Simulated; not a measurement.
## SnTe: pressure against volume, fitted and tested on a withheld row

The database entry behind the starting cell differs from later determinations by our own check (about 0.3 % short), so it need not match the best structure at ambient conditions.

System: SnTe, 1 Sn and 1 Te in the cell, space group Fm-3m. From the study “Grüneisen parameters and expansion of SnTe (Fm-3m)”.

Method: DFT LDA, scalar-relativistic, plane waves, PAW; PAW set soft_1. Settings shared by all rows: cutoff 420 eV, 12×12×12 k-mesh, Gaussian occupations, smearing width 0.01 eV, search for lower states off, PAW set soft 1. Imaginary modes appear at V/V0 = 1.03 and 1.05, so too few stable volumes remain for a free-energy fit. The gap is near zero in part of this series and the runs use smearing, so partly filled states at the band edge can make or hide a soft mode on these k-meshes; denser meshes were not tried.

Each row is one run; the cell is scaled evenly and the fractional positions agree within 0.0002.

Computed values, one withheld (times on 8 threads of Arm Neoverse V1, shared host):

```
volume (Å³/atom)  pressure (GPa)    time
          29.399           1.650  0.78 s
          29.854           0.791  0.76 s
          30.763               ?   1.4 s
          31.218          -1.400  0.85 s
          31.824          -2.214  0.86 s
```

Choose a law, fit it, and give the withheld pressure (volume = 30.763 Å³/atom).

**Law.** The bulk modulus is B = −dP/d ln V, and it changes with volume, so the pressure is fitted as a parabola in u = ln(V/30.763). In symbols, P = c0 + c1 u + c2 u², with pressure in GPa.

**Fit.** Least squares on 4 rows gives c0 = -0.72852, c1 = -47.4723 and c2 = 108.969.

| volume (Å³/atom) | u | computed | fit | computed − fit |
| --- | --- | --- | --- | --- |
| 29.399 | -0.045352 | 1.650 | 1.6486 | 0.0014 |
| 29.854 | -0.029994 | 0.791 | 0.7934 | -0.0024 |
| 31.218 | 0.014682 | -1.400 | -1.4020 | 0.0020 |
| 31.824 | 0.033908 | -2.214 | -2.2129 | -0.0011 |

At V = 30.763, where u = 0, the slope gives B = −dP/d ln V = 47.5 GPa. The fit crosses zero pressure at u = -0.0148, V = 30.31 Å³/atom.

**Prediction.** At volume = 30.763 Å³/atom, u = 0, so the law predicts -0.7285 GPa. The computed value is -0.729 GPa, within one unit of its last digit of the prediction. The row lies between fitted rows, so this is an interpolation.

[Logs are printed without paths, hosts, clocks, repeated set-up lines and the standing remarks that a program may print on its own settings, such as how far it seeks lower states.]

[Hosts, paths, dates, database ids (printed as entryN), source tags and the programs' standing remarks are cut or masked in the printed files.]

[A step with changed settings may run another functional than the one named; its input shows which.]
